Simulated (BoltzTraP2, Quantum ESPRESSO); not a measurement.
# Band extrema and thermoelectric coefficients of AlP

Wanted: the gap, valleys, effective masses and constant-relaxation-time transport of AlP.

Calculated with Quantum ESPRESSO 7.5; DFT LDA, scalar-relativistic, plane waves, GBRV ultrasoft pseudopotentials.

The database entry behind the starting cell differs from later determinations by our own check (0.1 to 0.3 % short, probably kX units), so it need not match the best structure at ambient conditions.

## Step 1: Set-up

The structure is cubic, space group F-43m (No. 216). The conventional cell has a = 5.451 Å, b = 5.451 Å, c = 5.451 Å, α = 90.00°, β = 90.00°, γ = 90.00°. Nearest to Al lie 4 P at 2.36 Å. Nearest to P lie 4 Al at 2.36 Å. Farther neighbours are not listed.

As a file:

```cif
data_structure
_symmetry_space_group_name_H-M 'F-43m'
_symmetry_Int_Tables_number 216
_cell_length_a 5.4510
_cell_length_b 5.4510
_cell_length_c 5.4510
_cell_angle_alpha 90.000
_cell_angle_beta 90.000
_cell_angle_gamma 90.000
_cell_volume 161.97
loop_
_atom_site_label
_atom_site_type_symbol
_atom_site_symmetry_multiplicity
_atom_site_Wyckoff_symbol
_atom_site_fract_x
_atom_site_fract_y
_atom_site_fract_z
_atom_site_occupancy
Al1 Al 4 a 0.00000 0.00000 0.00000 1
P1 P 4 d 0.25000 0.25000 0.75000 1
```

## Step 2: A first look on a coarse mesh

A coarse mesh with broad smearing shows cheaply whether there is a gap and how far the cell is from rest. The later settings follow from it.

probe.in

```
&control
   calculation = 'scf'
   prefix = 'x'
   outdir = './tmp'
   pseudo_dir = './pseudo'
   tprnfor = .true.
   tstress = .true.
   verbosity = 'high'
/
&system
   ibrav = 0
   nat = 2
   ntyp = 2
   ecutwfc = 40.0
   ecutrho = 240.0
   occupations = 'smearing'
   smearing = 'gaussian'
   degauss = 0.01
/
&electrons
   conv_thr = 1.0d-07
   mixing_beta = 0.7
   electron_maxstep = 100
/
ATOMIC_SPECIES
 Al     26.9815  Al.upf
 P      30.9738  P.upf
CELL_PARAMETERS angstrom
     0.000000000    2.725500000    2.725500000
     2.725500000    0.000000000    2.725500000
     2.725500000    2.725500000    0.000000000
ATOMIC_POSITIONS crystal
 Al     0.000000000   0.000000000   0.000000000
 P      0.250000000   0.250000000   0.250000000
K_POINTS automatic
 6 6 6 0 0 0
```

Started as:

```
> OMP_NUM_THREADS=1 mpirun -n 4 pw.x -nk 4 -in probe.in > probe.out
```

Log:

```text
Program PWSCF v.7.5

     This program is part of the open-source Quantum ESPRESSO suite
     for quantum simulation of materials; please cite
         "P. Giannozzi et al., J. Phys.:Condens. Matter 21 395502 (2009);
         "P. Giannozzi et al., J. Phys.:Condens. Matter 29 465901 (2017);
         "P. Giannozzi et al., J. Chem. Phys. 152 154105 (2020);
     in publications or presentations arising from this work. More details at

     Message from routine setup:
     using ibrav=0 with symmetry is DISCOURAGED, use correct ibrav instead

     G-vector sticks info
     --------------------
     sticks:   dense  smooth     PW     G-vecs:    dense   smooth      PW
     Sum         871     583    187                17153     9377    1639

     Using Slab Decomposition

     bravais-lattice index     =            0
     lattice parameter (alat)  =       7.2838  a.u.
     unit-cell volume          =     273.2531 (a.u.)^3
     number of atoms/cell      =            2
     number of atomic types    =            2
     number of electrons       =         8.00
     number of Kohn-Sham states=            8
     kinetic-energy cutoff     =      40.0000  Ry
     charge density cutoff     =     240.0000  Ry
     scf convergence threshold =      1.0E-07
     mixing beta               =       0.7000
     number of iterations used =            8  plain     mixing
     Exchange-correlation=  SLA  PZ   NOGX NOGC
                           (   1   1   0   0   0   0   0)

     celldm(1)=   7.283834  celldm(2)=   0.000000  celldm(3)=   0.000000
     celldm(4)=   0.000000  celldm(5)=   0.000000  celldm(6)=   0.000000

     crystal axes: (cart. coord. in units of alat)
               a(1) = (   0.000000   0.707107   0.707107 )
               a(2) = (   0.707107   0.000000   0.707107 )
               a(3) = (   0.707107   0.707107   0.000000 )

     reciprocal axes: (cart. coord. in units 2 pi/alat)
               b(1) = ( -0.707107  0.707107  0.707107 )
               b(2) = (  0.707107 -0.707107  0.707107 )
               b(3) = (  0.707107  0.707107 -0.707107 )

     PseudoPot. # 1 for Al read from file:
     ./pseudo/Al.upf
     Pseudo is Ultrasoft + core correction, Zval =  3.0
     Using radial grid of  893 points,  3 beta functions with:
                l(1) =   0
                l(2) =   1
                l(3) =   2
     Q(r) pseudized with  8 coefficients,  rinner =    0.900   0.900   0.900
                                                       0.900   0.900

     PseudoPot. # 2 for P  read from file:
     ./pseudo/P.upf
     Pseudo is Ultrasoft + core correction, Zval =  5.0
     Using radial grid of  903 points,  6 beta functions with:
                l(1) =   0
                l(2) =   0
                l(3) =   1
                l(4) =   1
                l(5) =   2
                l(6) =   2
     Q(r) pseudized with  8 coefficients,  rinner =    1.300   1.300   1.300
                                                       1.300   1.300

     atomic species   valence    mass     pseudopotential
     Al                3.00    26.98150     Al( 1.00)
     P                 5.00    30.97380     P ( 1.00)

     24 Sym. Ops. (no inversion) found

                                    s                        frac. trans.

      isym =  1     identity

 cryst.   s( 1) = (     1          0          0      )
                  (     0          1          0      )
                  (     0          0          1      )

 cart.    s( 1) = (  1.0000000 -0.0000000  0.0000000 )
                  ( -0.0000000  1.0000000  0.0000000 )
                  ( -0.0000000  0.0000000  1.0000000 )

      isym =  2     180 deg rotation - cart. axis [0,0,1]

 cryst.   s( 2) = (     0          1         -1      )
                  (     1          0         -1      )
                  (     0          0         -1      )

 cart.    s( 2) = ( -1.0000000  0.0000000  0.0000000 )
                  (  0.0000000 -1.0000000  0.0000000 )
                  (  0.0000000 -0.0000000  1.0000000 )

      isym =  3     180 deg rotation - cart. axis [0,1,0]

 cryst.   s( 3) = (     0         -1          1      )
                  (     0         -1          0      )
                  (     1         -1          0      )

 cart.    s( 3) = ( -1.0000000 -0.0000000 -0.0000000 )
                  (  0.0000000  1.0000000 -0.0000000 )
                  (  0.0000000  0.0000000 -1.0000000 )

      isym =  4     180 deg rotation - cart. axis [1,0,0]

 cryst.   s( 4) = (    -1          0          0      )
                  (    -1          0          1      )
                  (    -1          1          0      )

 cart.    s( 4) = (  1.0000000  0.0000000 -0.0000000 )
                  ( -0.0000000 -1.0000000 -0.0000000 )
                  ( -0.0000000 -0.0000000 -1.0000000 )

      isym =  5     120 deg rotation - cart. axis [-1,-1,-1]

 cryst.   s( 5) = (     0          0          1      )
[...]
cart.    s( 5) = (  0.0000000  1.0000000 -0.0000000 )
[...]
isym =  6     120 deg rotation - cart. axis [-1,1,1]

 cryst.   s( 6) = (     1         -1          0      )
[...]
cart.    s( 6) = ( -0.0000000 -1.0000000 -0.0000000 )
[...]
isym =  7     120 deg rotation - cart. axis [1,1,-1]

 cryst.   s( 7) = (    -1          1          0      )
[...]
cart.    s( 7) = ( -0.0000000  1.0000000  0.0000000 )
[...]
isym =  8     120 deg rotation - cart. axis [1,-1,1]

 cryst.   s( 8) = (     0          0         -1      )
[...]
cart.    s( 8) = (  0.0000000 -1.0000000  0.0000000 )
[...]
isym =  9     120 deg rotation - cart. axis [1,1,1]

 cryst.   s( 9) = (     0          1          0      )
[...]
cart.    s( 9) = ( -0.0000000  0.0000000  1.0000000 )
[...]
isym = 10     120 deg rotation - cart. axis [-1,1,-1]

 cryst.   s(10) = (    -1          0          1      )
[...]
cart.    s(10) = (  0.0000000 -0.0000000  1.0000000 )
[...]
isym = 11     120 deg rotation - cart. axis [1,-1,-1]

 cryst.   s(11) = (     1          0         -1      )
[...]
cart.    s(11) = (  0.0000000  0.0000000 -1.0000000 )
[...]
isym = 12     120 deg rotation - cart. axis [-1,-1,1]

 cryst.   s(12) = (     0         -1          0      )
[...]
cart.    s(12) = ( -0.0000000 -0.0000000 -1.0000000 )
[...]
occupation numbers
     1.0000   1.0000   1.0000   1.0000   0.0000   0.0000   0.0000   0.0000

          k = 0.1179 0.1179-0.1179 (  1173 PWs)   bands (ev):

    -6.3803   2.9649   4.6318   4.6318   8.3465   9.7699   9.7699  10.4014

     occupation numbers
     1.0000   1.0000   1.0000   1.0000   0.0000   0.0000   0.0000   0.0000

          k = 0.2357 0.2357-0.2357 (  1167 PWs)   bands (ev):

    -5.5767   0.4650   4.2516   4.2516   7.7713   9.8285   9.8285  12.6425

     occupation numbers
     1.0000   1.0000   1.0000   1.0000   0.0000   0.0000   0.0000   0.0000

          k =-0.3536-0.3536 0.3536 (  1170 PWs)   bands (ev):

    -4.9727  -0.7502   4.0991   4.0991   7.5321   9.6011   9.6012  12.9555

     occupation numbers
     1.0000   1.0000   1.0000   1.0000   0.0000   0.0000   0.0000   0.0000

          k = 0.2357 0.0000-0.0000 (  1171 PWs)   bands (ev):

    -6.2767   3.1464   4.1144   4.1144   8.3335   9.4192  10.6419  10.6419

     occupation numbers
     1.0000   1.0000   1.0000   1.0000   0.0000   0.0000   0.0000   0.0000

          k = 0.3536 0.1179-0.1179 (  1164 PWs)   bands (ev):

    -5.6259   1.2138   3.5067   3.6776   8.1456   9.7146  10.5384  11.2014

     occupation numbers
     1.0000   1.0000   1.0000   1.0000   0.0000   0.0000   0.0000   0.0000

          k =-0.2357-0.4714 0.4714 (  1165 PWs)   bands (ev):

    -4.8519  -0.3876   2.8275   3.6525   8.0644   9.8395  10.7229  12.1602

     occupation numbers
     1.0000   1.0000   1.0000   1.0000   0.0000   0.0000   0.0000   0.0000

          k =-0.1179-0.3536 0.3536 (  1166 PWs)   bands (ev):

    -5.0705   0.0174   2.5969   4.0373   8.4880   9.8750  10.4324  12.4652

     occupation numbers
     1.0000   1.0000   1.0000   1.0000   0.0000   0.0000   0.0000   0.0000

          k = 0.0000-0.2357 0.2357 (  1175 PWs)   bands (ev):

[...]
occupation numbers
[...]
k = 0.4714 0.0000-0.0000 (  1174 PWs)   bands (ev):

[...]
occupation numbers
[...]
k =-0.1179-0.5893 0.5893 (  1169 PWs)   bands (ev):

[...]
occupation numbers
[...]
k =-0.0000-0.4714 0.4714 (  1141 PWs)   bands (ev):

[...]
occupation numbers
[...]
k =-0.7071 0.0000 0.0000 (  1162 PWs)   bands (ev):

    -4.2955  -0.5157   2.7304   2.7304   6.3118   7.1962  15.7607  15.7612

     occupation numbers
     1.0000   1.0000   1.0000   1.0000   0.0000   0.0000   0.0000   0.0000

          k =-0.2357-0.4714 0.7071 (  1173 PWs)   bands (ev):

    -4.9384   0.3861   2.1382   3.2461   8.6222   9.5904  10.2544  12.9838

     occupation numbers
     1.0000   1.0000   1.0000   1.0000   0.0000   0.0000   0.0000   0.0000

          k =-0.1179-0.3536 0.5893 (  1164 PWs)   bands (ev):

    -4.4629  -0.1972   1.6777   2.8442   8.8241   9.7191  11.6476  12.4187

     occupation numbers
     1.0000   1.0000   1.0000   1.0000   0.0000   0.0000   0.0000   0.0000

          k =-0.7071 0.2357 0.0000 (  1166 PWs)   bands (ev):

    -4.2558  -0.2456   1.9031   2.1398   8.0835   9.0622  12.4108  12.7504

     occupation numbers
     1.0000   1.0000   1.0000   1.0000   0.0000   0.0000   0.0000   0.0000

     the Fermi energy is     5.7167 ev

!    total energy              =     -22.29261365 Ry
     estimated scf accuracy    <       0.00000007 Ry
     smearing contrib. (-TS)   =      -0.00000000 Ry
     internal energy E=F+TS    =     -22.29261365 Ry

     The total energy is F=E-TS. E is the sum of the following terms:
     one-electron contribution =       3.52192333 Ry
     hartree contribution      =       1.83541771 Ry
     xc contribution           =     -10.18124417 Ry
     ewald contribution        =     -17.46871052 Ry

     convergence has been achieved in   5 iterations

     Forces acting on atoms (cartesian axes, Ry/au):

     atom    1 type  1   force =     0.00000000   -0.00000000   -0.00000000
     atom    2 type  2   force =    -0.00000000   -0.00000000    0.00000000
     The non-local contrib.  to forces
     atom    1 type  1   force =     0.00000000    0.00000000    0.00000000
     atom    2 type  2   force =     0.00000000    0.00000000    0.00000000
     The ionic contribution  to forces
     atom    1 type  1   force =     0.00000000    0.00000000    0.00000000
     atom    2 type  2   force =    -0.00000000    0.00000000   -0.00000000
     The local contribution  to forces
     atom    1 type  1   force =     0.00000000    0.00000000    0.00000000
     atom    2 type  2   force =     0.00000000    0.00000000    0.00000000
     The core correction contribution to forces
     atom    1 type  1   force =    -0.00000000    0.00000000    0.00000000
     atom    2 type  2   force =     0.00000000    0.00000000    0.00000000
     The Hubbard contrib.    to forces
     atom    1 type  1   force =     0.00000000    0.00000000    0.00000000
     atom    2 type  2   force =     0.00000000    0.00000000    0.00000000
     The SCF correction term to forces
     atom    1 type  1   force =    -0.00000000    0.00000000   -0.00000000
     atom    2 type  2   force =    -0.00000000    0.00000000    0.00000000

     Total force =     0.000000     Total SCF correction =     0.000000

     Computing stress (Cartesian axis) and pressure

          total   stress  (Ry/bohr**3)                   (kbar)     P=       -8.66
  -0.00005887  -0.00000000  -0.00000000           -8.66       -0.00       -0.00
  -0.00000000  -0.00005887  -0.00000000           -0.00       -8.66       -0.00
  -0.00000000  -0.00000000  -0.00005887           -0.00       -0.00       -8.66

     kinetic stress (kbar)   2418.64     -0.00      0.00
                               -0.00   2418.64      0.00
                                0.00      0.00   2418.64

     local   stress (kbar)   -843.99      0.00     -0.00
                                0.00   -843.99      0.00
                               -0.00      0.00   -843.99

     nonloc. stress (kbar)   2283.93      0.00     -0.00
                                0.00   2283.93     -0.00
                               -0.00     -0.00   2283.93

     hartree stress (kbar)    329.36      0.00      0.00
                                0.00    329.36      0.00
                                0.00      0.00    329.36

     exc-cor stress (kbar)   1731.69      0.00      0.00
                                0.00   1731.69      0.00
                                0.00      0.00   1731.69

     corecor stress (kbar)  -2793.55     -0.00      0.00
                               -0.00  -2793.55      0.00
                                0.00      0.00  -2793.55

     ewald   stress (kbar)  -3134.74      0.00      0.00
                                0.00  -3134.74      0.00
                                0.00      0.00  -3134.74

     hubbard stress (kbar)      0.00      0.00      0.00
                                0.00      0.00      0.00
                                0.00      0.00      0.00

     DFT-D   stress (kbar)      0.00      0.00      0.00
[...]
XDM     stress (kbar)      0.00      0.00      0.00
[...]
dft-nl  stress (kbar)      0.00      0.00      0.00
                                0.00      0.00      0.00
                                0.00      0.00      0.00

     TS-vdW  stress (kbar)      0.00      0.00      0.00
                                0.00      0.00      0.00
                                0.00      0.00      0.00

     MDB     stress (kbar)      0.00      0.00      0.00
                                0.00      0.00      0.00
                                0.00      0.00      0.00

     3D-RISM stress (kbar)      0.00      0.00      0.00
                                0.00      0.00      0.00
                                0.00      0.00      0.00

     Writing all to output data dir ./tmp/x.save/ :
     XML data file, charge density, pseudopotentials, collected wavefunctions

   JOB DONE.
```

Run time: 1.4 s. Hardware: 4 MPI ranks of Arm Neoverse V2, shared host; peak memory 0.08 GiB; 5.5 s of CPU time.

Numbers from this step:

| Quantity | Value |
| --- | --- |
| free energy | -303.3065 eV |
| energy per atom | -151.6532 eV |
| volume per atom | 20.25 Å³ |
| pressure | -0.866 GPa |
| gap on the ground-state mesh | 1.430 eV |

The cell starts near rest (-0.9 GPa), and the mesh shows a gap of 1.43 eV.

(Continued in part 2 of 4.)

[Launcher and loader lines and one remark on files are left out of these logs.]

[Logs are printed without paths, hosts, clocks, repeated set-up lines and the standing remarks that a program may print on its own settings, such as how far it seeks lower states.]

[Hosts, paths, dates, database ids (printed as entryN), source tags and the programs' standing remarks are cut or masked in the printed files.]
